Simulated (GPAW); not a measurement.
**Core-hole calculation of the S K edge in NaYS2 (R-3m)**

Aim: the near-edge shape at the S K edge of NaYS2 (R-3m), and what the core hole does to it.

Program: GPAW 26.7.0. Level of theory: X-ray absorption from dipole matrix elements to empty bands, plane-wave PAW LDA. Results are calculated unless marked as measured.

Most raw output is cut from this account.

## 1. Set-up

Symmetry: R-3m, No. 166, trigonal system. The conventional cell has a = 3.960 Å, b = 3.960 Å, c = 19.867 Å, α = 90.00°, β = 90.00°, γ = 120.00°. Nearest to Y lie 6 S at 2.74 Å. Nearest to S lie 3 Y at 2.74 Å and 3 Na at 2.91 Å. Nearest to Na lie 6 S at 2.91 Å. Farther neighbours and most contacts between anions are not listed.

Coordinates:

```xyz
4
Lattice="1.9802 1.1433 6.6223 -1.9802 1.1433 6.6223 0.0000 -2.2865 6.6223" Properties=species:S:1:pos:R:3 pbc="T T T"
Y     0.0000    0.0000    9.9335
S     0.0000    0.0000   15.0473
S     0.0000    0.0000    4.8197
Na    0.0000    0.0000    0.0000
```

## 2. Ground state of the crystal

A plain self-consistent run shows whether there is a gap, which decides the set-up of the core-hole run.

Input file scf.py:

```python
import numpy as np
from ase import Atoms
from ase.parallel import parprint, paropen
from gpaw import GPAW, PW, FermiDirac, Mixer, MixerDif, setup_paths
from gpaw.test import gen
setup_paths.insert(0, '.')
gen('S', name='nch1s', xcname='LDA', corehole=(1, 0, 0), write_xml=True)
from gpaw.mpi import world
world.barrier()

atoms = Atoms('YS2Na',
    cell=[[1.9802, 1.143269, 6.62233333],
     [-1.9802, 1.143269, 6.62233333],
     [0, -2.28653801, 6.62233333]],
    scaled_positions=[[0.5, 0.5, 0.5],
     [0.7574, 0.7574, 0.7574],
     [0.2426, 0.2426, 0.2426],
     [0, 0, 0]],
    pbc=True)
atoms.calc = calc = GPAW(legacy_gpaw=True, mode=PW(500), xc='LDA', setups={1: 'nch1s'},
    kpts={'size': (7, 7, 7), 'gamma': True}, occupations=FermiDirac(0.05),
    charge=0, mixer=Mixer(0.1, 5, 50), maxiter=150,
    convergence={'density': 0.0001}, txt='scf.txt')
energy = atoms.get_potential_energy() + calc.get_reference_energy()
ef = calc.get_fermi_level()
out = dict(energy=energy, fermi=ef, forces=atoms.get_forces().tolist())
parprint(f'all-electron energy {energy:.4f} eV, Fermi level {ef:.4f} eV')
ev = np.array([[calc.get_eigenvalues(k, s) for k in range(len(calc.get_ibz_k_points()))] for s in range(calc.get_number_of_spins())])
out['homo'], out['lumo'], out['counts'] = ev[ev < ef].max(), ev[ev > ef].min(), sorted(set((ev < ef).sum((0, 2)).tolist()))
out['filled'] = (ev[:, 0] < ef).sum(1).tolist()
import json
with paropen('out.json', 'w') as f:
    json.dump(out, f)
```

On the command line:

```sh
OMP_NUM_THREADS=1 mpirun -n 4 gpaw python scf.py
```

Run time: 41 s. Hardware: 4 MPI ranks of Intel Xeon 6975P-C (Granite Rapids), shared host; peak memory 0.3 GiB; 2.7 min of CPU time.

The mesh shows a gap of 2.16 eV, so the hole is first treated in a charged cell, without the excited electron.

## 3. Spectrum without a core hole, S atom 2

Without a hole the spectrum is the empty density of states of the right symmetry on the absorber, weighted by matrix elements. It needs only the small cell and serves as the baseline. The data set with a hole of occupation 0 only carries the core orbital.

The absorber has 3 Y at 2.74 Å and 3 Na at 2.91 Å (distorted octahedral, site symmetry 3m).

Input file xas.py:

```python
import numpy as np
from ase import Atoms
from ase.parallel import parprint, paropen
from gpaw import GPAW, PW, FermiDirac, Mixer, MixerDif, setup_paths
from gpaw.test import gen
setup_paths.insert(0, '.')
gen('S', name='nch1s', xcname='LDA', corehole=(1, 0, 0), write_xml=True)
from gpaw.mpi import world
world.barrier()

atoms = Atoms('YS2Na',
    cell=[[1.9802, 1.143269, 6.62233333],
     [-1.9802, 1.143269, 6.62233333],
     [0, -2.28653801, 6.62233333]],
    scaled_positions=[[0.5, 0.5, 0.5],
     [0.7574, 0.7574, 0.7574],
     [0.2426, 0.2426, 0.2426],
     [0, 0, 0]],
    pbc=True)
atoms.calc = calc = GPAW(legacy_gpaw=True, mode=PW(500), xc='LDA', setups={1: 'nch1s'},
    kpts={'size': (7, 7, 7), 'gamma': True}, occupations=FermiDirac(0.02),
    charge=0, mixer=Mixer(0.1, 5, 50), maxiter=150,
    convergence={'density': 0.0001}, txt='scf.txt')
energy = atoms.get_potential_energy() + calc.get_reference_energy()
ef = calc.get_fermi_level()
out = dict(energy=energy, fermi=ef, forces=atoms.get_forces().tolist())
parprint(f'all-electron energy {energy:.4f} eV, Fermi level {ef:.4f} eV')
ev = np.array([[calc.get_eigenvalues(k, s) for k in range(len(calc.get_ibz_k_points()))] for s in range(calc.get_number_of_spins())])
out['homo'], out['lumo'], out['counts'] = ev[ev < ef].max(), ev[ev > ef].min(), sorted(set((ev < ef).sum((0, 2)).tolist()))
out['filled'] = (ev[:, 0] < ef).sum(1).tolist()

from ase.units import Ha
from gpaw.xas import dipole_matrix_elements
nb = int(calc.get_number_of_electrons() / 2) + 62
top, nb = nb, nb + 8 + nb // 12
nscf = calc.fixed_density(kpts={'size': (4, 4, 4), 'gamma': True}, nbands=nb,
    convergence={'bands': top, 'eigenstates': 1e-5}, maxiter=60, txt='nscf.txt')
cell = atoms.cell.array
ops = [cell.T @ U.T @ np.linalg.inv(cell.T) for U in nscf.wfs.kd.symmetry.op_scc]
filled = [15]  # bands filled in the ground state, by spin
E = np.arange(-25, 34, 0.1)
fwhm = np.interp(E, [4, 25], [0.9, 3.5])
Y, X, zero, highest = 0, 0, 1e9, 1e9
for spin in range(nscf.get_number_of_spins()):
    wfs = nscf.wfs
    A = dipole_matrix_elements(wfs.setups[1])
    eps = np.zeros((wfs.kd.nibzkpts, nb))
    d = np.zeros((3, A.shape[1], wfs.kd.nibzkpts, nb), complex)
    for kpt in wfs.kpt_u:
        if kpt.s == spin and 1 in kpt.P_ani:
            eps[kpt.k] = kpt.eps_n * Ha
            d[:, :, kpt.k] = (kpt.weight * wfs.nspins / 2) ** 0.5 * np.inner(A, kpt.P_ani[1])
    world.sum(eps)
    world.sum(d)
    T = np.einsum('amkn,bmkn->abkn', d, d.conj()).real
    T = sum(np.einsum('ai,ijkn,bj->abkn', R, T, R) for R in ops) / len(ops)
    empty = np.ones_like(eps, bool) & (np.arange(nb) >= filled[spin])
    zero, highest = min(zero, eps[empty].min()), min(highest, eps[:, top - 1].min())
    lines = [(eps, T, empty)] if spin == 0 else lines + [(eps, T, empty)]
for eps, T, empty in lines:
    f = np.einsum('aakn->akn', T).reshape(3, -1)
    x = eps.ravel() - zero
    w = np.interp(x, E, fwhm) / 2.35482
    g = np.exp(-0.5 * ((E[:, None] - x) / w) ** 2) / (w * (2 * np.pi) ** 0.5)
    Y = Y + (f * empty.ravel()) @ g.T
    X = X + (f * ~empty.ravel()) @ g.T
out.update(E=E.round(2).tolist(), xas=Y.tolist(), xes=X.tolist(), zero=zero, valid=highest - zero, nk=len(eps), nb=nb)
for i in range(0, len(E), 10):
    parprint(f'{E[i]:7.2f}', *(f'{v:10.3e}' for v in Y[:, i]))
import json
with paropen('out.json', 'w') as f:
    json.dump(out, f)
```

On the command line:

```sh
OMP_NUM_THREADS=1 mpirun -n 4 gpaw python xas.py
```

The job ended after 59 s (4 MPI ranks; peak memory 0.39 GiB).

The S K spectrum, S atom 2, no core hole (energy from the lowest empty level; intensity scaled to a mean of 1 over the first 20 eV; polarised curves are means over the symmetry-equivalent atoms):

```
E (eV)  isotropic  ε ⊥ c  ε ∥ c
  -2.0       0.00   0.00   0.00
  -1.0       0.00   0.00   0.00
   0.0       0.11   0.04   0.25
   1.0       0.38   0.29   0.56
   2.0       0.76   0.73   0.81
   3.0       0.68   0.73   0.59
   4.0       1.34   1.67   0.68
   5.0       1.18   0.99   1.57
   6.0       1.57   1.32   2.08
   7.0       1.92   2.02   1.71
   8.0       1.40   1.52   1.17
   9.0       1.25   1.37   1.01
  10.0       0.77   0.78   0.75
  11.0       0.77   0.78   0.74
  12.0       1.04   1.11   0.91
  13.0       1.16   1.10   1.26
  14.0       0.89   0.69   1.30
  15.0       0.79   0.65   1.06
  16.0       0.91   0.91   0.91
  17.0       0.97   1.08   0.76
  18.0       0.88   0.99   0.65
  19.0       0.80   0.83   0.73
  20.0       0.83   0.79   0.92
  21.0       0.85   0.80   0.95
  22.0       0.78   0.78   0.79
  23.0       0.69   0.71   0.66
  24.0       0.68   0.67   0.69
  25.0       0.80   0.76   0.86
  26.0       1.02   0.99   1.08
  27.0       1.23   1.25   1.19
  28.0       1.27   1.35   1.11
  29.0       1.13   1.22   0.94
  30.0       0.91   0.97   0.79
  31.0       0.75   0.77   0.71
  32.0       0.70   0.70   0.71
```

Main maxima below 24 eV (height): 1.8 eV (0.77), 3.9 eV (1.37), 6.7 eV (2.02), 12.8 eV (1.17), 16.8 eV (0.97) and 20.7 eV (0.85). A K edge sees empty p states; the first features are S p mixed into the empty d states of the Y neighbours, and the broad ones above probably into the cations' higher empty bands.

The same matrix elements for filled bands give the S K emission of S atom 2 (ground-state approximation; energy from the lowest empty level, largest value 1):

```
E (eV)  emission
-24.00      0.00
-23.25      0.00
-22.50      0.00
-21.75      0.00
-21.00      0.00
-20.25      0.00
-19.50      0.00
-18.75      0.00
-18.00      0.00
-17.25      0.00
-16.50      0.00
-15.75      0.00
-15.00      0.00
-14.25      0.00
-13.50      0.00
-12.75      0.00
-12.00      0.00
-11.25      0.00
-10.50      0.00
 -9.75      0.00
 -9.00      0.00
 -8.25      0.00
 -7.50      0.00
 -6.75      0.00
 -6.00      0.02
 -5.25      0.24
 -4.50      0.59
 -3.75      0.97
 -3.00      0.84
 -2.25      0.40
 -1.50      0.03
 -0.75      0.00
  0.00      0.00
  0.75      0.00
  1.50      0.00
  2.25      0.00
  3.00      0.00
```

Emission maxima: -3.6 eV (1.00).

## 4. Supercell without a hole, the energy reference

The photon energy needs a difference of total energies, so the cell and mesh of the coming hole run are first run without a hole.

scf.py, as its differences from that of step 2:

```diff
@@ -10,13 +10,21 @@
 
-atoms = Atoms('YS2Na',
-    cell=[[1.9802, 1.143269, 6.62233333],
-     [-1.9802, 1.143269, 6.62233333],
-     [0, -2.28653801, 6.62233333]],
-    scaled_positions=[[0.5, 0.5, 0.5],
-     [0.7574, 0.7574, 0.7574],
-     [0.2426, 0.2426, 0.2426],
-     [0, 0, 0]],
+atoms = Atoms('Y3S6Na3',
+    cell=[[0, 6.85961402, 0],
+     [5.9406, 3.42980701, 0],
+     [-1.9802, -1.143269, -6.62233333]],
+    scaled_positions=[[0, 0.5, 0.5],
+     [0.33333333, 0.83333333, 0.5],
+     [0.66666667, 0.16666667, 0.5],
+     [0, 0.2426, 0.7278],
+     [0.33333333, 0.57593333, 0.7278],
+     [0.66666667, 0.90926667, 0.7278],
+     [0, 0.7574, 0.2722],
+     [0.33333333, 0.09073333, 0.2722],
+     [0.66666667, 0.42406667, 0.2722],
+     [0, 0, 0],
+     [0.33333333, 0.33333333, 0],
+     [0.66666667, 0.66666667, 0]],
     pbc=True)
-atoms.calc = calc = GPAW(legacy_gpaw=True, mode=PW(500), xc='LDA', setups={1: 'nch1s'},
-    kpts={'size': (7, 7, 7), 'gamma': True}, occupations=FermiDirac(0.05),
+atoms.calc = calc = GPAW(legacy_gpaw=True, mode=PW(500), xc='LDA', setups={3: 'nch1s'},
+    kpts={'size': (2, 2, 2), 'gamma': True}, occupations=FermiDirac(0.02),
     charge=0, mixer=Mixer(0.1, 5, 50), maxiter=150,
```

On the command line:

```sh
OMP_NUM_THREADS=1 mpirun -n 4 gpaw python scf.py
```

The job ended after 17 s (4 MPI ranks; peak memory 0.33 GiB).

Reference energy: -354178.373 eV with the cores included.

## 5. Spectrum with FCH, S atom 2

The holes are 6.9 Å apart. In GPAW the data set carries the hole's charge, so charge=0 means a charged cell and charge=-1 a neutral one. The excited electron is left out and a uniform background balances the charge. After the field has converged, empty bands are computed with the density fixed and the dipole matrix elements are summed.

xas.py, as its differences from that of step 3:

```diff
@@ -6,3 +6,3 @@
 setup_paths.insert(0, '.')
-gen('S', name='nch1s', xcname='LDA', corehole=(1, 0, 0), write_xml=True)
+gen('S', name='fch1s', xcname='LDA', corehole=(1, 0, 1), write_xml=True)
 from gpaw.mpi import world
@@ -10,13 +10,21 @@
 
-atoms = Atoms('YS2Na',
-    cell=[[1.9802, 1.143269, 6.62233333],
-     [-1.9802, 1.143269, 6.62233333],
-     [0, -2.28653801, 6.62233333]],
-    scaled_positions=[[0.5, 0.5, 0.5],
-     [0.7574, 0.7574, 0.7574],
-     [0.2426, 0.2426, 0.2426],
-     [0, 0, 0]],
+atoms = Atoms('Y3S6Na3',
+    cell=[[0, 6.85961402, 0],
+     [5.9406, 3.42980701, 0],
+     [-1.9802, -1.143269, -6.62233333]],
+    scaled_positions=[[0, 0.5, 0.5],
+     [0.33333333, 0.83333333, 0.5],
+     [0.66666667, 0.16666667, 0.5],
+     [0, 0.2426, 0.7278],
+     [0.33333333, 0.57593333, 0.7278],
+     [0.66666667, 0.90926667, 0.7278],
+     [0, 0.7574, 0.2722],
+     [0.33333333, 0.09073333, 0.2722],
+     [0.66666667, 0.42406667, 0.2722],
+     [0, 0, 0],
+     [0.33333333, 0.33333333, 0],
+     [0.66666667, 0.66666667, 0]],
     pbc=True)
-atoms.calc = calc = GPAW(legacy_gpaw=True, mode=PW(500), xc='LDA', setups={1: 'nch1s'},
-    kpts={'size': (7, 7, 7), 'gamma': True}, occupations=FermiDirac(0.02),
+atoms.calc = calc = GPAW(legacy_gpaw=True, mode=PW(500), xc='LDA', setups={3: 'fch1s'},
+    kpts={'size': (2, 2, 2), 'gamma': True}, occupations=FermiDirac(0.02),
     charge=0, mixer=Mixer(0.1, 5, 50), maxiter=150,
@@ -33,5 +41,5 @@
 from gpaw.xas import dipole_matrix_elements
-nb = int(calc.get_number_of_electrons() / 2) + 62
+nb = int(calc.get_number_of_electrons() / 2) + 178
 top, nb = nb, nb + 8 + nb // 12
-nscf = calc.fixed_density(kpts={'size': (4, 4, 4), 'gamma': True}, nbands=nb,
+nscf = calc.fixed_density(kpts={'size': (3, 3, 3), 'gamma': True}, nbands=nb,
     convergence={'bands': top, 'eigenstates': 1e-5}, maxiter=60, txt='nscf.txt')
@@ -39,4 +47,4 @@
 ops = [cell.T @ U.T @ np.linalg.inv(cell.T) for U in nscf.wfs.kd.symmetry.op_scc]
-filled = [15]  # bands filled in the ground state, by spin
-E = np.arange(-25, 34, 0.1)
+filled = [45]  # bands filled in the ground state, by spin
+E = np.arange(-6, 34, 0.1)
 fwhm = np.interp(E, [4, 25], [0.9, 3.5])
@@ -45,3 +53,3 @@
     wfs = nscf.wfs
-    A = dipole_matrix_elements(wfs.setups[1])
+    A = dipole_matrix_elements(wfs.setups[3])
     eps = np.zeros((wfs.kd.nibzkpts, nb))
@@ -49,5 +57,5 @@
     for kpt in wfs.kpt_u:
-        if kpt.s == spin and 1 in kpt.P_ani:
+        if kpt.s == spin and 3 in kpt.P_ani:
             eps[kpt.k] = kpt.eps_n * Ha
-            d[:, :, kpt.k] = (kpt.weight * wfs.nspins / 2) ** 0.5 * np.inner(A, kpt.P_ani[1])
+            d[:, :, kpt.k] = (kpt.weight * wfs.nspins / 2) ** 0.5 * np.inner(A, kpt.P_ani[3])
     world.sum(eps)
```

On the command line:

```sh
OMP_NUM_THREADS=1 mpirun -n 4 gpaw python xas.py
```

Run time: 2.1 min. Hardware: 4 MPI ranks; peak memory 0.55 GiB.

The S K spectrum, S atom 2, full core hole (charged cell) (energy from the lowest empty level; intensity scaled to a mean of 1 over the first 20 eV; polarised curves are means over the symmetry-equivalent atoms):

```
E (eV)  isotropic  ε ⊥ c  ε ∥ c
 -2.00       0.00   0.00   0.00
 -1.25       0.00   0.00   0.00
 -0.50       0.04   0.02   0.08
  0.25       0.31   0.22   0.50
  1.00       0.69   0.66   0.74
  1.75       0.71   0.71   0.70
  2.50       1.02   1.18   0.71
  3.25       1.52   1.82   0.93
  4.00       1.34   1.22   1.60
  4.75       1.62   1.34   2.19
  5.50       1.72   1.56   2.02
  6.25       1.75   1.93   1.39
  7.00       1.42   1.59   1.06
  7.75       1.04   1.13   0.85
  8.50       0.88   0.97   0.70
  9.25       0.73   0.73   0.72
 10.00       0.71   0.65   0.82
 10.75       0.79   0.74   0.88
 11.50       0.93   0.90   0.99
 12.25       0.94   0.87   1.07
 13.00       0.85   0.74   1.08
 13.75       0.88   0.79   1.07
 14.50       0.99   0.96   1.03
 15.25       1.03   1.06   0.96
 16.00       0.95   1.01   0.83
 16.75       0.81   0.86   0.70
 17.50       0.72   0.75   0.67
 18.25       0.74   0.75   0.73
 19.00       0.83   0.83   0.83
 19.75       0.90   0.90   0.91
 20.50       0.92   0.92   0.92
 21.25       0.88   0.89   0.87
 22.00       0.83   0.84   0.82
 22.75       0.81   0.82   0.80
 23.50       0.85   0.85   0.85
 24.25       0.93   0.92   0.96
 25.00       1.05   1.03   1.08
 25.75       1.15   1.15   1.16
 26.50       1.21   1.24   1.16
 27.25       1.21   1.26   1.09
 28.00       1.14   1.22   0.99
 28.75       1.03   1.10   0.88
 29.50       0.91   0.97   0.80
 30.25       0.82   0.85   0.75
 31.00       0.77   0.78   0.76
 31.75       0.77   0.75   0.81
```

Main maxima below 24 eV (height): 1.1 eV (0.70), 3.5 eV (1.60), 6.0 eV (1.77), 11.9 eV (0.96), 15.2 eV (1.03) and 20.3 eV (0.92). 

The hole costs E(hole) − E(ground) = 2468.04 eV, and the lowest empty level of the hole cell on the spectrum's mesh lies at 5.82 eV, which puts the zero at 2473.85 eV. One term is added: -16.82 eV, since the hole is spin-paired here and a spin-polarised one costs that much less in the free atom (computed apart). The photon energy is then 2457.03 eV. The functional and the charged cell's background leave an error in such absolute values: in the free atom LDA prices this hole 9.1 eV below PBE (computed apart), and PBE is itself good to a few eV.

## 6. Spectrum with HCH, S atom 2

The holes are 6.9 Å apart. The data set carries half a charge, which charge=0 leaves uncompensated but for the background. Half a hole is Slater's transition state, a compromise that weakens the attraction. After the field has converged, empty bands are computed with the density fixed and the dipole matrix elements are summed.

Changed against the first core-hole run: core hole from full to half.

xas.py, as its differences from that of step 5:

```diff
@@ -6,3 +6,3 @@
 setup_paths.insert(0, '.')
-gen('S', name='fch1s', xcname='LDA', corehole=(1, 0, 1), write_xml=True)
+gen('S', name='hch1s', xcname='LDA', corehole=(1, 0, 0.5), write_xml=True)
 from gpaw.mpi import world
@@ -27,3 +27,3 @@
     pbc=True)
-atoms.calc = calc = GPAW(legacy_gpaw=True, mode=PW(500), xc='LDA', setups={3: 'fch1s'},
+atoms.calc = calc = GPAW(legacy_gpaw=True, mode=PW(500), xc='LDA', setups={3: 'hch1s'},
     kpts={'size': (2, 2, 2), 'gamma': True}, occupations=FermiDirac(0.02),
```

The job ended after 2.1 min (4 MPI ranks; peak memory 0.55 GiB; 8.2 min of CPU time).

```
E (eV)  first run  this run
  -2.0       0.00      0.00
  -1.0       0.00      0.00
   0.0       0.20      0.20
   1.0       0.69      0.65
   2.0       0.84      0.73
   3.0       1.30      1.01
   4.0       1.34      1.23
   5.0       1.70      1.60
   6.0       1.77      1.78
   7.0       1.42      1.66
   8.0       0.98      1.20
   9.0       0.77      0.88
  10.0       0.71      0.75
  11.0       0.83      0.82
  12.0       0.96      0.99
  13.0       0.85      0.88
  14.0       0.92      0.91
  15.0       1.03      1.02
  16.0       0.95      0.97
  17.0       0.77      0.79
  18.0       0.72      0.71
  19.0       0.83      0.79
  20.0       0.91      0.88
  21.0       0.90      0.88
  22.0       0.83      0.81
  23.0       0.82      0.76
  24.0       0.90      0.81
  25.0       1.05      0.94
  26.0       1.18      1.09
  27.0       1.22      1.18
  28.0       1.14      1.16
  29.0       0.99      1.04
  30.0       0.84      0.89
  31.0       0.77      0.78
  32.0       0.78      0.76
```

Against the first run the r.m.s. difference is 10 %. The highest intensity below 16 eV goes from 6.0 eV (1.77) to 6.3 eV (1.81).

## 7. Cell without a hole, the energy reference

The cell and mesh change for the next run, so it gets a reference energy of its own.

Input file scf.py:

```python
import numpy as np
from ase import Atoms
from ase.parallel import parprint, paropen
from gpaw import GPAW, PW, FermiDirac, Mixer, MixerDif, setup_paths
from gpaw.test import gen
setup_paths.insert(0, '.')
gen('S', name='nch1s', xcname='LDA', corehole=(1, 0, 0), write_xml=True)
from gpaw.mpi import world
world.barrier()

atoms = Atoms('YS2Na',
    cell=[[-1.9802, 3.42980701, 0],
     [1.9802, 3.42980701, 0],
     [-1.9802, -1.143269, -6.62233333]],
    scaled_positions=[[0.5, 0, 0.5],
     [0.7574, 0.4852, 0.7278],
     [0.2426, 0.5148, 0.2722],
     [0, 0, 0]],
    pbc=True)
atoms.calc = calc = GPAW(legacy_gpaw=True, mode=PW(500), xc='LDA', setups={1: 'nch1s'},
    kpts={'size': (4, 4, 4), 'gamma': True}, occupations=FermiDirac(0.02),
    charge=0, mixer=Mixer(0.1, 5, 50), maxiter=150,
    convergence={'density': 0.0001}, txt='scf.txt')
energy = atoms.get_potential_energy() + calc.get_reference_energy()
ef = calc.get_fermi_level()
out = dict(energy=energy, fermi=ef, forces=atoms.get_forces().tolist())
parprint(f'all-electron energy {energy:.4f} eV, Fermi level {ef:.4f} eV')
ev = np.array([[calc.get_eigenvalues(k, s) for k in range(len(calc.get_ibz_k_points()))] for s in range(calc.get_number_of_spins())])
out['homo'], out['lumo'], out['counts'] = ev[ev < ef].max(), ev[ev > ef].min(), sorted(set((ev < ef).sum((0, 2)).tolist()))
out['filled'] = (ev[:, 0] < ef).sum(1).tolist()
import json
with paropen('out.json', 'w') as f:
    json.dump(out, f)
```

On the command line:

```sh
OMP_NUM_THREADS=1 mpirun -n 4 gpaw python scf.py
```

It took 13 s on 4 MPI ranks; peak memory 0.28 GiB; 50 s of CPU time.

(Continued in part 2 of 2.)

[Logs are printed without paths, hosts, clocks, repeated set-up lines and the standing remarks that a program may print on its own settings, such as how far it seeks lower states.]

[Hosts, paths, dates, database ids (printed as entryN), source tags and the programs' standing remarks are cut or masked in the printed files.]

[Lists of maxima count a maximum above −3 eV only where it reaches 4 % of the highest in the window and stands out from its surroundings by 2 % of it (1.5 % where it reaches 55 %); shoulders and weaker maxima are passed over, and of the rest the first, up to two pre-edge ones and the few strongest are named.]
